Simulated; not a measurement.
## Magnetic state of NiS in P6_3mc, not its usual structure from several starts

Aim: find out whether NiS in P6_3mc, not its usual structure carries moments, and which collinear order costs least.

Method: PBE; plane-wave spin-polarised DFT, collinear, default PAW files, self-consistent single point.

This is a report of a sequence of runs, with most program output left out.

In doubt: warnings of the run leave room for a lower electronic state (step 5), so energies may not be the lowest and differences between runs may mislead.

**1. Starting point**

The structure is hexagonal, space group P6_3mc (No. 186). Conventional cell: a = 3.446 Å, b = 3.446 Å, c = 5.405 Å, α = 90.00°, β = 90.00°, γ = 120.00°. Ni has 6 S at 2.33 to 2.48 Å nearest. Nearest to S lie 6 Ni at 2.33 to 2.48 Å. Farther neighbours and most contacts between anions are not listed.

Structure file:

```cif
data_structure
_symmetry_space_group_name_H-M 'P 1'
_symmetry_Int_Tables_number 1
_cell_length_a 3.4456
_cell_length_b 3.4456
_cell_length_c 5.4050
_cell_angle_alpha 90.000
_cell_angle_beta 90.000
_cell_angle_gamma 120.000
_cell_volume 55.57
loop_
_atom_site_label
_atom_site_type_symbol
_atom_site_fract_x
_atom_site_fract_y
_atom_site_fract_z
_atom_site_occupancy
Ni1 Ni 0.00000 0.00000 0.00000 1
Ni2 Ni 0.00000 0.00000 0.50000 1
S3 S 0.33333 0.66667 0.27500 1
S4 S 0.66667 0.33333 0.77500 1
```

**2. Order 1, typed as ferro ++**

A self-consistent run from these starting moments shows which magnetic state they lead to.

All moments start parallel, the simplest order.

File input.yaml:

```yaml
crystal:
  lattice:
    - [3.4456, 0.0, 0.0]
    - [-1.7228, 2.9839771313, 0.0]
    - [0.0, 0.0, 5.405]
  atoms:
    - { symbol: Ni, position: [0.0, 0.0, 0.0], spin: 2.0 }
    - { symbol: Ni, position: [0.0, 0.0, 0.5], spin: 2.0 }
    - { symbol: S, position: [0.3333333333, 0.6666666667, 0.275] }
    - { symbol: S, position: [0.6666666667, 0.3333333333, 0.775] }
magnetization:
  spin_polarized: true
kpoints:
  mp_grid: { grid: [8, 8, 4] }
hamiltonian:
  xc: pbe
scf:
  occupations: { method: fermi_dirac, width: 0.05 }
  lower_state_search: "off"
checkpoint:
  write: ground.run
  compress: false
  write_wavefunctions: false
  write_every: 100000
```

The run is started by

```console
dft run input.yaml --threads 2 --pin off --max-ram 5120MiB --backend cpu --events-out ev --progress --plain --runs-dir out
```

Elapsed: 6.6 s, on 2 threads of Arm Neoverse V2, shared host; peak memory 0.32 GiB.

The site moment vanishes on all atoms.

The run ends non-magnetic by the rule used here (no moment over 0.15 μB; the largest is 0.000).

**3. Start 2: antiferro +−**

Now an order with opposed moments, at the same cutoff and smearing.

input.yaml: that of step 2 with these lines changed.

```diff
@@ -7,3 +7,3 @@
     - { symbol: Ni, position: [0.0, 0.0, 0.0], spin: 2.0 }
-    - { symbol: Ni, position: [0.0, 0.0, 0.5], spin: 2.0 }
+    - { symbol: Ni, position: [0.0, 0.0, 0.5], spin: -2.0 }
     - { symbol: S, position: [0.3333333333, 0.6666666667, 0.275] }
```

It took 9.8 s on 2 threads; peak memory 0.34 GiB.

Site moment by atom:

```csv
atom,site moment (μB)
Ni1,0.327
Ni2,-0.327
S3,-0.012
S4,0.012
```

The run ends antiferromagnetic, with moments up to 0.327 μB, 0.249 meV an atom below the first run in free energy.

**4. Run 3 (antiferro q=(0,1/2,0) +−−+)**

Wavevectors q are in fractions of the reciprocal vectors of the first cell as typed.

The cell is doubled to 8 atoms to hold this order.

input.yaml, the sections that differ from step 3:

```yaml
crystal:
  lattice:
    - [3.4456, 0.0, 0.0]
    - [-3.4456, 5.9679542626, 0.0]
    - [0.0, 0.0, 5.405]
  atoms:
    - { symbol: Ni, position: [0.0, 0.0, 0.0], spin: 2.0 }
    - { symbol: Ni, position: [0.0, 0.5, 0.0], spin: -2.0 }
    - { symbol: Ni, position: [0.0, 0.0, 0.5], spin: -2.0 }
    - { symbol: Ni, position: [0.0, 0.5, 0.5], spin: 2.0 }
    - { symbol: S, position: [0.3333333333, 0.3333333334, 0.275] }
    - { symbol: S, position: [0.3333333333, 0.8333333333, 0.275] }
    - { symbol: S, position: [0.6666666667, 0.1666666666, 0.775] }
    - { symbol: S, position: [0.6666666667, 0.6666666666, 0.775] }
kpoints:
  mp_grid: { grid: [8, 4, 4] }
# magnetization, hamiltonian, scf, checkpoint: as in step 3
```

Run time: 47 s. Hardware: 2 threads; peak memory 0.6 GiB; 92 s of CPU time.

The site moment vanishes on all atoms.

The run ends non-magnetic by the rule used here (no moment over 0.15 μB; the largest is 0.000).

**5. Run 4 (antiferro q=(0,0,1/2) +−+−)**

The density is converged from the given moments; the state reached depends on that start.

This order needs a doubled cell of 8 atoms.

This run holds the same structure in another cell (b 6.891 → 3.446 Å, c 5.405 → 10.810 Å).

input.yaml, the sections that differ from step 4:

```yaml
crystal:
  lattice:
    - [3.4456, 0.0, 0.0]
    - [-1.7228, 2.9839771313, 0.0]
    - [0.0, 0.0, 10.81]
  atoms:
    - { symbol: Ni, position: [0.0, 0.0, 0.0], spin: 2.0 }
    - { symbol: Ni, position: [0.0, 0.0, 0.5], spin: -2.0 }
    - { symbol: Ni, position: [0.0, 0.0, 0.25], spin: 2.0 }
    - { symbol: Ni, position: [0.0, 0.0, 0.75], spin: -2.0 }
    - { symbol: S, position: [0.3333333333, 0.6666666667, 0.1375] }
    - { symbol: S, position: [0.3333333333, 0.6666666667, 0.6375] }
    - { symbol: S, position: [0.6666666667, 0.3333333333, 0.3875] }
    - { symbol: S, position: [0.6666666667, 0.3333333333, 0.8875] }
kpoints:
  mp_grid: { grid: [8, 8, 2] }
# magnetization, hamiltonian, scf, checkpoint: as in step 4
```

It took 47 s on 2 threads; peak memory 0.45 GiB; 93 s of CPU time.

The run ends non-magnetic by the rule used here (no moment over 0.15 μB; the largest is 0.000).

**6. Run 5 (antiferro q=(0,1/2,1/2) +−+−)**

The cell is doubled to 8 atoms to hold this order.

This run holds the same structure in another cell (b 3.446 → 6.891 Å, c 10.810 → 6.410 Å, α 90.0 → 57.5°, β 90.0 → 105.6°).

input.yaml, the sections that differ from step 5:

```yaml
crystal:
  lattice:
    - [3.4456, 0.0, 0.0]
    - [-3.4456, 5.9679542626, 0.0]
    - [-1.7228, 2.9839771313, 5.405]
  atoms:
    - { symbol: Ni, position: [0.0, 0.0, 0.0], spin: 2.0 }
    - { symbol: Ni, position: [0.0, 0.5, 0.0], spin: -2.0 }
    - { symbol: Ni, position: [0.0, 0.75, 0.5], spin: 2.0 }
    - { symbol: Ni, position: [0.0, 0.25, 0.5], spin: -2.0 }
    - { symbol: S, position: [0.3333333333, 0.1958333333, 0.275] }
    - { symbol: S, position: [0.3333333333, 0.6958333334, 0.275] }
    - { symbol: S, position: [0.6666666667, 0.7791666666, 0.775] }
    - { symbol: S, position: [0.6666666667, 0.2791666666, 0.775] }
kpoints:
  mp_grid: { grid: [8, 8, 8] }
# magnetization, hamiltonian, scf, checkpoint: as in step 5
```

The job ended after 4.8 min (2 threads; peak memory 1.4 GiB).

Residual by cycle:

cycle, log10 residual and a bar from the least value:
```
        1        1.2 ##############################
        4       -0.5 #########################
        7        0.4 ############################
        9       -0.3 ##########################
       12       -2.4 ###################
       15       -4.2 ##############
       18       -5.7 #########
       21       -7.4 ####
       24       -6.8 ######
       26       -7.5 ####
       29       -7.9 ###
       32       -8.8
```

The run was cut off at its time limit.

After 32 cycles the residual stands at 1.4e-9.

The program's message: “Error: SIGTERM received: cancelled by the caller after 32 completed SCF iterations”

**7. Energies of the orders**

Lowest of the starts tried; no proof of the ground state; «order kept» is no where a typed moment turned over or fell under 0.15 μB. Ranking, by row:

```csv
typed order,final state,order kept,energy over the lowest (meV an atom),energy (meV a magnetic atom),largest moment (μB),net moment (μB a cell),atoms
antiferro +-,antiferromagnetic,yes,0,0,0.327,0,4
"antiferro q=(0,0,1/2) +-+-",non-magnetic,no,0.249,0.498,0,0,8
"antiferro q=(0,1/2,0) +--+",non-magnetic,no,0.249,0.498,0,0,8
ferro ++,non-magnetic,no,0.249,0.498,0,0,4
```

**8. Results**

```json
{
  "lowest state found": "antiferromagnetic (typed antiferro +−)",
  "largest site moment in that state": "0.327 μB",
  "net moment a cell in that state": "0 μB",
  "next state": "non-magnetic, 0.498 meV a magnetic atom higher"
}
```

Of the runs that finished, the antiferromagnetic state from the start «antiferro +−» lies lowest, with moments up to 0.327 μB, 0.50 meV a magnetic atom below the next, a non-magnetic state. That difference is the free energy gained by forming the moments at this smearing; at zero width it is larger. 3 of 4 starts lost or turned typed moments, so their energies belong to the state reached, not the one typed. Not in the ranking, since the run did not finish: «antiferro q=(0,1/2,1/2) +−+−». These are free energies at a smearing of 0.05 eV; extrapolated to zero width the step to the next state is 0.697 meV a magnetic atom.

Caveats: Only free energies at a smearing of 0.05 eV are compared; with states at the Fermi level the differences shift at zero width. Only 2 distinct end states were reached, which is no proof of the ground state: further patterns and wavevectors are not in the ranking. The cell is a database entry; whether it is the phase that this substance takes at low temperature was not checked, so the results belong to this structure alone. The program's own search for lower states was off in the run that this rests on. This state has no gap, for one spin at least. Whether the real crystal is a metal was not checked: correlation or a distortion that this level or cell lacks can open a gap in such compounds.

[Logs and program files are shortened in this print: banners, set-up blocks, solver, clock and traceback lines can be left out without a mark of their own.]

[Logs are printed without paths, hosts, clocks, repeated set-up lines and the standing remarks that a program may print on its own settings, such as how far it seeks lower states.]

[Hosts, paths, dates, database ids (printed as entryN), source tags and the programs' standing remarks are cut or masked in the printed files.]

[Where a cell is said to come from a database of computed structures, the database is the Materials Project.]
